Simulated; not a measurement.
# SiO2 (P3_121): Sn_Si, q = −1, part 2 of 2

One charge state (−1) of a substitutional impurity in SiO2 (P3_121), run in a cell of 72 host atoms with 1 Si taken out and 1 Sn put in.

Plane-wave PAW DFT, r2SCAN; relaxation and single points of a defect supercell at fixed charge in a uniform background.

So far: The starting structure; Relaxation, r2SCAN.

## 2. Relaxation, r2SCAN (continued)

Level of this step: plane-wave PAW DFT, r2SCAN; relaxation of all atoms of a defect supercell at fixed charge in a uniform background; PAW set soft_1.

The steps of the relaxation:

```
step  energy less that of the first step (eV)  largest force component (eV/Å)
   1                                   0.0000                         20.6810
   2                                  -9.1404                          5.2261
   3                                 -11.6886                          3.8245
   4                                 -13.0700                          1.1778
   5                                 -13.3733                          0.2729
   6                                 -13.4532                          0.4404
   7                                 -13.4961                          0.6283
   8                                 -13.5627                          0.7750
   9                                 -13.6498                          0.1706
  10                                 -13.6645                          0.1200
  11                                 -13.6691                          0.0877
  12                                 -13.6699                          0.0174
  13                                 -13.6699                          0.0175
```

The atoms that moved most (Å, from the sites as typed, ahead of the random displacement, the mean shift of all atoms taken out):

```
atom      dx      dy      dz  length
 O14   0.405   0.550   0.572   0.890
 O35  -0.470   0.219   0.428   0.672
  O4   0.078  -0.355  -0.405   0.544
  O9   0.359   0.116   0.092   0.389
Sn10  -0.111   0.355  -0.090   0.382
 O36   0.005   0.272   0.192   0.333
Si30  -0.018   0.186   0.193   0.269
 O40   0.199  -0.043  -0.135   0.244
```

The largest force component ends at 0.0175 eV/Å, within the tolerance of 0.02 eV/Å. The energy fell by 13.67 eV, counted from the randomly displaced start.

Neighbours of Sn10 at the end:

```
atom  distance (Å)
  O9         1.985
 O16         1.999
 O14         2.046
  O4         2.079
 Si2         3.049
Si30         3.095
 O26         3.236
 O45         3.239
Si38         3.254
```

## 3. Levels and charges at this geometry

Defect states can disperse in a cell of this size, so the energy is taken again at a 2×2×2 shifted mesh, on the relaxed structure. This run also reports how far each state near the gap is spread, and the spin density at the nuclei.

The sampling is now a 2×2×2 shifted mesh.

qm1_M1.point/input.yaml reads:

```yaml
crystal:
  checkpoint: "../qm1_M1.relax.run"
  host: checkpoint
total_charge: -1
basis:
  ecutwfc: 500
  xc_grid: 2
hamiltonian:
  xc: r2scan
  pseudopotentials: { kind: paw, paw: { folder: soft_1 } }
kpoints:
  mp_grid: { grid: [2, 2, 2], shift: [0.5, 0.5, 0.5] }
magnetization:
  spin_polarized: true
  initial_magnetization: 1
  spin_locking: { lock_magnetization: hard }
scf:
  occupations: { method: fermi_dirac, width: 0.01 }
  max_iter: 80
output:
  forces: true
  eigenvalues: true
  charged_corrections:
    epsilon: [2.49, 2.49, 2.52]
    static_epsilon: [4.64, 4.64, 4.86]
    defect_position: [0.265514, 0.265514, 0.5]
  eigenstates: { localisation: true }
  populations: true
  efg: {}
  band_densities: [{ bands: [v1, v1] }, { bands: [c1, c1] }]
  write_density: true
  write_potential: true
  volumetric_format: npy
checkpoint:
  read: "../qm1_M1.relax.run"
  write: "../qm1_M1.point.run"
  compress: false
  write_wavefunctions: false
  write_every: 100000
```

Command:

```console
dft run input.yaml --threads 4 --pin off --max-ram 15073MiB --backend cpu --events-out ev --progress --plain --runs-dir out
```

Numbers of over 12 decimals in the logs are rounded to 6 here.

Output:

```text
[...]
crystal.checkpoint: the structure is that of <dir>, a `relax` run, at its step 13: its result, under r2scan at a charge of -1 e; 72 atoms read, 0 with a starting moment; crystal.structure_sha256 for this input is
Sn: output.efg is read without spin–orbit coupling, which moves field gradients at and beside such atoms by some per cent and up to a factor of two; PAW files take it under magnetization.noncollinear and magnetization.spin_orbit
[...]
Crystal: 72 atoms, lattice volume = 908.797 Å³
Basis set: ecut = 500 eV, 23025 PW (Γ), exchange–correlation on 144×144×160 points (8 copies of the dense FFT grid, shifted against one another)
Bands: 270, of which v1, the nominal top of the filled ones, is band 198 counted from 1 (197 counted from 0)
Symmetry: 1 space group operations
[...]
k-points: 4 of 8 (time reversal used)
[...]
Stability of the state it starts from, as read at its close in the collinear treatment: not read, because the mixer in use, unlike msr1, does not test its closes by its own steps (another_mixer); its run was given moments
Starting moments: Σ|m| = 1 μB on 72 of 72 sites; this step starts from the density that it was given
[...]
SCF iter   6: F=-48109.806575 eV  HF=-48109.806575 eV  |F-HF|=4.00e-10  |Δ(HF+E_count)|=   4.99e-9  Δρ=1.51e-6 (↑1.50e-6 ↓1.51e-6)  dr2=6.86e-8  dr2_τ=6.73e-10  dr2_m=2.82e-10  M=1.000 μB ∫|m|=1.115 μB  ethr=2.53e-11  ⟨swp⟩=12.0  Hψ=14142  notcnv=0
SCF 1 converged in 6 iterations: F = -48109.806575 eV  dr2 = 6.86e-8
[...]
this state was not tested for a lower state beside it, because the mixer in use, unlike msr1, does not test its closes by its own steps (another_mixer; see scf.mixing.algorithm and scf.lower_state_search)
SCF converged after 6 iterations
Magnetization: 1.0000 μB (198.0000 up, 197.0000 down)
Absolute magnetization: 1.1168 μB (∫|ρ↑−ρ↓|, with the PAW one-centre terms)
[...]
Per-site moments (μB) at R_I (Å): [(3.2867017701776916e-5, 0.664166), (-0.000888192, 0.656962), (-1.6185169030633653e-6, 0.663393), [... 69 left out ...]
Free energy (F): -48109.806575 eV
[...]
Internal energy: -48109.806575 eV  (E = F + TS)
E sigma→0 (E₀):  -48109.806575 eV
Fermi energy:    6.789322 (↑ 7.730114, ↓ 5.138101) eV
[...]
--- Forces (eV/Å), atoms counted from 1 ---
  atom   1  Si    -0.00551458    -0.00614382    -0.00613823
  atom   2  Si    -0.00530310     0.00338478    -0.00260861
  [... 1 atom left out ...]
  atom   4  O      0.00755796     0.00449323     0.01977016
  [... 4 atoms left out ...]
  atom   9  O     -0.00241492     0.00247730     0.00092163
  atom  10  Sn     0.00999394    -0.01716684     0.00147489
  [... 1 atom left out ...]
  atom  12  Si    -0.00387983    -0.00038696    -0.00268350
  [... 1 atom left out ...]
  atom  14  O      0.00527029    -0.01512802    -0.01633435
  [... 1 atom left out ...]
  atom  16  O     -0.00655529     0.01182248    -0.01250391
  [... 13 atoms left out ...]
  atom  30  Si    -0.02627322    -0.00917902     0.01257027
  [... 7 atoms left out ...]
  atom  38  Si    -0.00452264    -0.00943249    -0.00211244
  [... 6 atoms left out ...]
  atom  45  O      0.00282989     0.00508547    -0.00541255
  [... 27 atoms left out ...]
  max |Σ_I F_I| component: 1.08e-3 eV/Å
--- PAW observables at the nuclei: V_zz in 10²¹ V/m², potentials from the cell's mean, atoms counted from 1 ---
  [... 2 lines on atoms farther from the defect left out ...]
  atom   2  Si V_zz =    -3.011689   η = 0.2993   by run symmetry: allowed
            electrostatic potential = -1354.912573 V   contact ρ = 12845.982206 e/Å³   contact ρ_s (e/Å³): all electrons -0.063590, valence -0.062014
  [... 2 lines on atoms farther from the defect left out ...]
  atom   4  O  V_zz =    -5.888626   η = 0.6927   by run symmetry: allowed
[...]
atom   9  O  V_zz =    +7.373964   η = 0.5325   by run symmetry: allowed
[...]
atom  10  Sn V_zz =   +11.723046   η = 0.4680   by run symmetry: allowed
[...]
atom  12  Si V_zz =    -2.796424   η = 0.1736   by run symmetry: allowed
[...]
atom  14  O  V_zz =    -5.891156   η = 0.7483   by run symmetry: allowed
[...]
atom  16  O  V_zz =    +8.290800   η = 0.3549   by run symmetry: allowed
[...]
atom  30  Si V_zz =    -2.372156   η = 0.3963   by run symmetry: allowed
[...]
atom  38  Si V_zz =    -2.094041   η = 0.6612   by run symmetry: allowed
[...]
atom  45  O  V_zz =    +9.153514   η = 0.1849   by run symmetry: allowed
[...]
F Makov-Payne    = n/a  (the rows are of the electrons' constant alone; dft place-levels tells what screens the charge)
[...]
--- Band table (eV; the first three rows and the last of 8) ---
[...]
[... further k-points left out ...]
--- Löwdin populations: 72 sites ---
  site symbol       q [e]    m [muB]
     0     Si      2.2044     0.0004
     1     Si      2.2691    -0.0013
  [... 1 atom left out ...]
     3      O      6.8181     0.1785
  [... 4 atoms left out ...]
     8      O      6.8382     0.0294
     9     Sn     12.5428     0.5338
  [... 1 atom left out ...]
    11     Si      2.2437     0.0083
  [... 1 atom left out ...]
    13      O      6.8208     0.1713
  [... 1 atom left out ...]
    15      O      6.8465     0.0133
  [... 13 atoms left out ...]
    29     Si      2.2675    -0.0007
  [... 7 atoms left out ...]
    37     Si      2.2457     0.0052
  [... 6 atoms left out ...]
    44      O      6.7969     0.0055
  [... 27 atoms left out ...]
  spilling = 0.013187 (of n_electrons = 395.000000)
--- Band densities, each state counted as filled ---
  window                                       electrons  max residual (eV)  cut levels
  bands: [v1, v1]                    1.000000 + 1.000000             1.9e-4           0
  bands: [c1, c1]                    1.000000 + 1.000000             1.5e-4           0
```

Elapsed: 5.2 min, on 4 threads of Arm Neoverse V1, shared host; peak memory 6.3 GiB.

The column dr2 measures how far the density is from self-consistency, as an energy; F and HF (Harris–Foulkes) agree once it is small.

Under r2SCAN at a 2×2×2 shifted mesh the largest force component on this structure is 0.03 eV/Å.

States next to the filling edge at the first k-point, on the run's own zero (eigenstates.tsv). The participation number counts the atoms that a state is spread over, of 72; bands count from 0.

```
spin  band  energy (eV)  occupation  participation  largest share on  share
down   191        2.210        1.00           15.6                O9   0.17
down   192        2.264        1.00           14.0                O9   0.15
down   193        2.510        1.00            7.4               O16   0.26
down   194        2.582        1.00            4.9                O9   0.34
down   195        2.669        1.00            3.9               O14   0.47
down   196        2.829        1.00            4.8                O4   0.35
down   197        7.475        0.00            4.7              Sn10   0.38
down   198        9.726        0.00           61.3               O67   0.03
down   199       10.310        0.00           52.7              Sn10   0.04
down   200       10.341        0.00           47.8               O26   0.04
down   201       10.705        0.00           50.5               O67   0.05
  up   192        2.206        1.00           24.9               O16   0.12
  up   193        2.373        1.00            8.7               O16   0.25
  up   194        2.528        1.00            6.4               O14   0.31
  up   195        2.548        1.00            6.8               O16   0.28
  up   196        2.737        1.00            4.8               O16   0.32
  up   197        6.141        1.00            4.4              Sn10   0.40
  up   198        9.697        0.00           62.6               O61   0.03
  up   199       10.114        0.00           18.8              Sn10   0.18
  up   200       10.287        0.00           55.0              Sn10   0.04
  up   201       10.652        0.00           50.2               O67   0.05
  up   202       10.794        0.00           44.4              Sn10   0.08
```

Under r2SCAN at the first k-point of a 2×2×2 shifted mesh, the highest filled state is spin up, spread over 4 of 72 atoms, and the lowest empty one, 1.33 eV above it, is spin down, spread over 5 of 72 atoms.

Löwdin populations of the atoms near the centre, and their excess over far atoms of the same element, which can also hold differences between inequivalent host sites (the log counts sites from 0):

```
atom  distance from the centre (Å)  electrons  excess
Sn10                          0.39     12.543       -
 O16                          1.69      6.846   0.051
  O9                          1.93      6.838   0.043
  O4                          2.01      6.818   0.023
 O14                          2.29      6.821   0.026
Si12                          3.01      2.244   0.037
 Si2                          3.12      2.269   0.063
Si38                          3.16      2.246   0.039
```

The largest moments in the atoms' spheres: O4 0.16, O14 0.15, Sn10 0.09, O9 0.03, O16 0.02, O26 0.01 μB.

Isotropic hyperfine couplings from the contact spin densities (Fermi contact term with core polarisation, no dipolar part), the largest:

```
atom  isotope  distance from the centre (Å)  contact spin density (e/Å³)   A (MHz)
Sn10    119Sn                          0.39                         62.6  -15544.4
 O14      17O                          2.29                         1.47    -132.2
  O4      17O                          2.01                         1.32    -118.1
 O16      17O                          1.69                        0.531     -47.7
  O9      17O                          1.93                        0.514     -46.1
 O26      17O                          3.57                        0.311     -27.9
 O45      17O                          3.36                        0.236     -21.2
Si12     29Si                          3.01                        0.123     -16.1
 O44      17O                          4.37                        0.102      -9.2
 Si2     29Si                          3.12                      -0.0636       8.4
```

Spin density in the ac plane at fractional y = 0.266, through the centre, with atoms of Si and O and Sn within 0.45 Å of it.

Ten even steps from '_' (-0.018 e/Å³) to '@' (0.076 e/Å³), each cell a mean:
```
........................................................
........................................................
........................................................
........................................................
........................................................
........................................................
........................................................
........................................................
....::::::::............................................
..::::::----::::........................................
::::--==****--..........................................
..::--**@@%%::____....::....::::::..................::..
..::--++%%%%++==::....----::--::::............::..::----
::....::::--==**==::..--==::--::::..........::::::::::--
..............::--::..::::..::::::..::::......::::::..::
........::::....::::....................................
........................................................
........................................................
........................................................
........................................................
........................................................
........................................................
........................................................
........................................................
```
Columns run along a (9.8 Å), rows up along c (10.8 Å). Atoms in or near the plane, at fractional coordinates: Si at (0.27, 0.00), Si at (0.00, 0.32), O at (0.47, 0.45), Sn at (0.28, 0.49), Si at (0.00, 0.83), O at (0.43, 0.94), Si at (0.77, 0.00), Si at (0.51, 0.34), O at (0.94, 0.44), Si at (0.78, 0.49), Si at (0.50, 0.83), O at (0.93, 0.94).

Valence density in the ac plane at fractional y = 0.266, through the centre, with atoms of Si and O and Sn within 0.45 Å of it. It is the smooth field of the valence electrons, not physical close to the nuclei.

Values in e/Å³, 13 rows by 16 columns, each cell a mean:
```
0.3 0.3 0.9 0.9 0.3 1.0 3.6 2.3 0.3 0.2 0.8 0.7 0.3 1.1 4.2 2.7
0.3 0.7 2.1 1.3 0.3 0.4 1.5 1.3 0.3 0.7 1.9 1.2 0.2 0.4 1.6 1.4
0.3 0.3 0.3 0.2 0.0 0.0 0.1 0.3 0.4 0.4 0.3 0.2 0.0 0.0 0.1 0.3
0.6 0.3 0.1 0.0 0.0 0.0 0.0 0.3 0.7 0.5 0.1 0.0 0.0 0.0 0.0 0.2
0.1 0.1 0.1 0.1 0.2 0.1 0.0 0.1 0.2 0.1 0.0 0.1 0.1 0.1 0.0 0.1
0.0 0.0 0.1 0.7 1.2 0.3 0.1 0.1 0.1 0.0 0.1 0.2 0.3 0.2 0.1 0.1
0.3 0.1 0.3 3.4 5.7 1.2 1.0 2.1 0.6 0.1 0.2 0.3 0.2 0.5 2.0 2.0
0.6 0.2 0.4 0.8 1.1 0.4 1.1 2.7 0.9 0.4 1.1 1.4 0.5 0.6 3.3 3.9
0.3 0.4 0.5 0.4 0.1 0.1 0.2 0.4 0.2 0.4 1.0 1.0 0.2 0.1 0.3 0.5
0.8 0.4 0.2 0.1 0.0 0.0 0.1 0.3 0.7 0.5 0.1 0.1 0.0 0.0 0.1 0.4
0.6 0.3 0.1 0.1 0.1 0.0 0.0 0.2 0.5 0.3 0.1 0.0 0.0 0.0 0.1 0.3
0.1 0.0 0.1 0.2 0.3 0.2 0.0 0.0 0.1 0.0 0.1 0.2 0.2 0.1 0.0 0.0
0.1 0.0 0.1 0.2 0.2 0.3 0.4 0.2 0.0 0.0 0.1 0.2 0.2 0.3 0.4 0.2
```
Columns run along a (9.8 Å), rows up along c (10.8 Å). Atoms in or near the plane, at fractional coordinates: Si at (0.27, 0.00), Si at (0.00, 0.32), O at (0.47, 0.45), Sn at (0.28, 0.49), Si at (0.00, 0.83), O at (0.43, 0.94), Si at (0.77, 0.00), Si at (0.51, 0.34), O at (0.94, 0.44), Si at (0.78, 0.49), Si at (0.50, 0.83), O at (0.93, 0.94).

Electrostatic potential energy in the ac plane at fractional y = 0.266, through the centre, with atoms of Si and O and Sn within 0.45 Å of it. With pseudopotentials it is smooth inside the atoms' cores, unlike the true potential.

Ten even steps from '0' (-32 eV) to '9' (10 eV), each cell a mean:
```
9999840211312699998403112016
7787434336200377875442351003
2254126888732222552278886322
2116679999974020266799999840
1026899999984010279999999850
3368999999987534689999999875
7889999999999877899999999998
9999999999999999999999999999
9999999999999999999999999999
9999987778999999999987788999
9999852235899999998742137899
9998624732787899998512304778
8998624633741169998612303103
6888853236840057887642244000
4468887778986311364257888423
0037899999986122056579999861
0027999999986200168999999861
3368999999998644689999999875
7789999999999877899999999998
9999999999999999999999999999
9999999999999999999999999999
9999987778999999999887789999
9999862114799999998631147999
9999830421689999997304216889
```
Columns run along a (9.8 Å; values clipped at the 3rd and 97th percentile), rows up along c (10.8 Å). Atoms in or near the plane, at fractional coordinates: Si at (0.27, 0.00), Si at (0.00, 0.32), O at (0.47, 0.45), Sn at (0.28, 0.49), Si at (0.00, 0.83), O at (0.43, 0.94), Si at (0.77, 0.00), Si at (0.51, 0.34), O at (0.94, 0.44), Si at (0.78, 0.49), Si at (0.50, 0.83), O at (0.93, 0.94).

## 4. Outcome

```
charge                                                                 : −1
total moment                                                           : 1.00 μB, locked in the input
energy gained in the first finished relaxation of this state as set up : 13.67 eV, from the randomly displaced start
largest displacement from the ideal sites                              : 0.89 Å
neighbours of Sn10                                                     : O 1.98, O 2.00, O 2.05, O 2.08, Si 3.05, Si 3.09 Å
move of Sn10 off its site                                              : 0.38 Å
highest filled state at the first k-point                              : spin up, spread over 4 of 72 atoms
lowest empty state at the first k-point                                : 1.33 eV above it, spin down, spread over 5 of 72 atoms
largest contact hyperfine coupling                                     : -15544 MHz (119Sn, Sn10)
```

At charge −1 the cell relaxes by 13.67 eV from its start (a figure that depends in part on that start) in its first finished relaxation; after the last one (r2SCAN) atoms stand up to 0.89 Å from the ideal sites; at the first k-point the highest filled state is spread over 4 of 72 atoms and the lowest empty one lies 1.33 eV above it. The energy fell by 13.670 eV from the randomly displaced start; against the sites as typed, O14 ends farthest off, by 0.89 Å, once the mean shift is taken out. Limits: r2SCAN makes the gap too small and tends to spread out bound carriers; spin–orbit coupling, which can matter with heavy atoms, is left out.

[Logs are printed without paths, hosts, clocks, repeated set-up lines and the standing remarks that a program may print on its own settings, such as how far it seeks lower states.]

[Hosts, paths, dates, database ids (printed as entryN), source tags and the programs' standing remarks are cut or masked in the printed files.]

[A defect's name tells the site on which it was built; relaxed atoms can leave that site.]

[For some hosts the program warned that the k-mesh of the response run may be too coarse for force constants and the static dielectric constant; such warnings are not shown here.]
